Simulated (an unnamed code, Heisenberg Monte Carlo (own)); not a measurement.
## NiF2: checking a spin model with pencil and paper

Given the computed couplings of NiF2, work out by hand what they imply, and check the program's own numbers.

Program: the unnamed code. Level of theory: PBEsol with U = 6 eV on Ni d; plane-wave spin-polarised DFT, collinear, default PAW files, exchange couplings from one run's states. Results are calculated unless marked as measured.

In doubt: warnings of the run leave room for a lower electronic state (unnamed code), so energies may not be the lowest and differences between runs may mislead; couplings from runs with rigid moments are approximate, which bears on exchange couplings and what follows from them.

**1. Starting point**

Symmetry: Pnnm, No. 58, orthorhombic system. Conventional cell: a = 4.585 Å, b = 4.676 Å, c = 3.080 Å, α = 90.00°, β = 90.00°, γ = 90.00°. Ni has 6 F at 1.99 to 2.01 Å nearest. F has 3 Ni at 1.99 to 2.01 Å nearest. Farther neighbours and most contacts between anions are not listed.

**2. Given**

input.yaml reads:

```yaml
crystal:
  lattice:
    - [4.58494077, 0.0, 0.0]
    - [0.0, 4.67632614, 0.0]
    - [0.0, 0.0, 3.0795428]
  atoms:
    - { symbol: Ni, position: [0.0, 0.0, 0.0], spin: 1.7 }
    - { symbol: Ni, position: [0.5, 0.5, 0.5], spin: -1.7 }
    - { symbol: F, position: [0.28789257, 0.31916763, 0.0] }
    - { symbol: F, position: [0.21210743, 0.81916763, 0.5] }
    - { symbol: F, position: [0.71210743, 0.68083237, 0.0] }
    - { symbol: F, position: [0.78789257, 0.18083237, 0.5] }
magnetization:
  spin_polarized: true
kpoints:
  mp_grid: { grid: [6, 6, 8] }
  band_path:
    path:
      - [0.0, 0.0, 0.0]
      - [0.0, 0.0, -0.5]
      - [0.0, 0.5, -0.5]
      - [0.0, 0.5, 0.0]
      - [0.0, 0.0, 0.0]
      - [-0.5, 0.5, 0.0]
      - [-0.5, 0.5, -0.5]
    npoints: 11
hamiltonian:
  xc: pbesol
  hubbard:
    sites: [{ species: Ni, l: d, u_eff: 6.0, starting_ns: occupation_matrices }]
    projectors: ortho-atomic
scf:
  occupations: { method: fermi_dirac, width: 0.05 }
  lower_state_search: "off"
output:
  write_bands: true
  eigenstates:
    nscf_kmesh: { grid: [6, 6, 8] }
    top_band: c48
    exchange_couplings: { magnetic: [{ species: Ni }] }
checkpoint:
  read: ground.run
```

The run is started by

```console
> dft run input.yaml --threads 4 --pin off --max-ram 15360MiB --backend cpu --events-out ev --progress --plain --runs-dir out
```

Numbers of over 12 decimals in the logs are rounded to 6 here.

The log of the run:

```text
[...]
k-point 1 ↑: bands = [... 28 lower, 4.2139, 4.4991, 4.6514, 5.0190, 10.3326, 10.4166, 10.8049, 16.3313, ... 5 higher]
  k-point 2 ↑: bands = [... 28 lower, 4.3684, 4.4116, 4.4956, 4.5914, 10.2704, 10.2789, 12.0851, 17.1724, ... 5 higher]
  k-point 99 ↓: bands = [... 28 lower, 4.1078, 4.2548, 4.3740, 4.5908, 10.1710, 10.3632, 15.5911, 15.9195, ... 5 higher]
Occupation matrices written to <dir>
[key lines of the parts left out:]
SCF converged after 17 iterations
Magnetization: 0.0000 μB (32.0000 up, 32.0000 down)
Free energy (F): -14808.671055 eV
Fermi energy:    7.599941 eV
```

Run time: 7.1 min. Hardware: 4 threads of Arm Neoverse V1, shared host; peak memory 1.3 GiB.

This run about the antiferromagnetic state, at constrained moments, gave the couplings below. The convention is E = −Σ J_ij e_i·e_j over ordered pairs of unit vectors, so every pair counts twice and J > 0 favours parallel moments. The Ni atoms that carry the moments see the same couplings, so one of them stands for all; s is +1 for neighbours whose moment is parallel in this state and −1 for opposed ones.

| distance (Å) | neighbours z | s | J (meV) |
| --- | --- | --- | --- |
| 3.08 | 2 | +1 | -0.196 |
| 3.62 | 8 | -1 | -1.42 |
| 4.58 | 2 | +1 | 0.00046 |
| 4.68 | 2 | +1 | -0.00045 |
| 5.52 | 4 | +1 | -0.0243 |
| 5.60 | 4 | +1 | -0.0437 |
| 5.66 | 8 | -1 | 0.00377 |
| 6.16 | 2 | +1 | -0.0401 |

Shells beyond 6.16 Å are left out: from this cut on the running sum stays, over the next shells, within 2.5 % of the sum out to 11.3 Å, so closeness to the program's value is partly built in; the exercise shows the formula.

**3. The molecular field**

In mean field each spin sees h = 2 J₀ m along its own direction, with J₀ = Σ z s J (the 2 comes from counting each pair twice). For classical unit spins m = coth x − 1/x with x = h/k_BT, which is x/3 for small x, so order sets in at k_BT = 2 J₀/3.

| distance (Å) | z × s × J | term (meV) | running J₀ (meV) | 2 J₀/3k_B (K) |
| --- | --- | --- | --- | --- |
| 3.08 | 2 × (+1) × (-0.196) | -0.392 | -0.392 | -3.03 |
| 3.62 | 8 × (-1) × (-1.42) | 11.4 | 11.0 | 84.9 |
| 4.58 | 2 × (+1) × (0.00046) | 9.2e-4 | 11.0 | 84.9 |
| 4.68 | 2 × (+1) × (-0.00045) | -9.0e-4 | 11.0 | 84.9 |
| 5.52 | 4 × (+1) × (-0.0243) | -0.0972 | 10.9 | 84.1 |
| 5.60 | 4 × (+1) × (-0.0437) | -0.175 | 10.7 | 82.8 |
| 5.66 | 8 × (-1) × (0.00377) | -0.0302 | 10.7 | 82.5 |
| 6.16 | 2 × (+1) × (-0.0401) | -0.0802 | 10.6 | 81.9 |

With k_B = 0.08617 meV/K: T = 2 × 10.59 / (3 × 0.08617) = 81.9 K. The program, summing all shells, gives 80.4 K.

**4. Energies of other orders**

The energy of a collinear order is −Σ z s J a spin, with the signs s of that order. Summed by program over every pair out to 11.3 Å, against the free energies of self-consistent runs at a smearing of 0.05 eV (meV a magnetic atom, above «antiferro +−»; q in fractions of the reciprocal vectors of the smallest cell):

| typed order | from the couplings | self-consistent | largest moment (μB) |
| --- | --- | --- | --- |
| antiferro q=(0,1/2,1/2) +−+− | 9.86 | 8.61 | 1.74 |
| antiferro q=(0,0,1/2) +−+− | 10.1 | 8.95 | 1.74 |
| antiferro q=(1/2,0,0) +−+− | 10.8 | 10.0 | 1.74 |
| antiferro q=(1/2,1/2,0) +−+− | 10.8 | 10.2 | 1.74 |
| ferro ++ | 22.6 | 21.6 | 1.75 |

**5. Outcome**

```json
{
  "J₀ from the table": "10.6 meV",
  "mean-field temperature by hand": "81.9 K",
  "mean-field temperature of the program": "80.4 K"
}
```

**Reading.** The table gives J₀ = 10.6 meV and a mean-field temperature of 81.9 K, 1.9 % from the program's value. Summed by distance, the neighbours at 3.62 Å support the order most, with 11.4 meV. The negative terms, 6 of 8, work against the order and lower J₀ by 0.775 meV together. The couplings miss the energies of the other orders by up to 14 %; leaving out the last 1 Å of pairs moves the sums by under 0.01 meV. Fluctuations lower the estimate: 54.9 K by Tyablikov, 57.4 K by Monte Carlo (own code), smoothed heat-capacity peak and 62.9 K by its susceptibility peak, against 80.4 K in mean field.

Caveats: In sibling runs with other settings (the kind of rotation, the Hubbard U, the functional and Hund's J; 2 of 7 at rigid moments) the mean-field temperature, where this order stays the lowest by its couplings, runs from 55.0 to 197 K. This exercise is set only for crystals whose listed pairs give the program's mean-field value within 4 %, so that agreement is no test of the method. Temperatures are for classical spins of fixed length. The cell is a computed entry of a database, at its computed volume; whether it is the phase that this substance takes at low temperature was not checked, so the results belong to this structure alone. The program's own search for lower states was off in the run that this rests on.

[Logs and program files are shortened in this print: banners, set-up blocks, solver, clock and traceback lines can be left out without a mark of their own.]

[Logs are printed without paths, hosts, clocks, repeated set-up lines and the standing remarks that a program may print on its own settings, such as how far it seeks lower states.]

[Hosts, paths, dates, database ids (printed as entryN), source tags and the programs' standing remarks are cut or masked in the printed files.]

[Where a cell is said to come from a database of computed structures, the database is the Materials Project.]
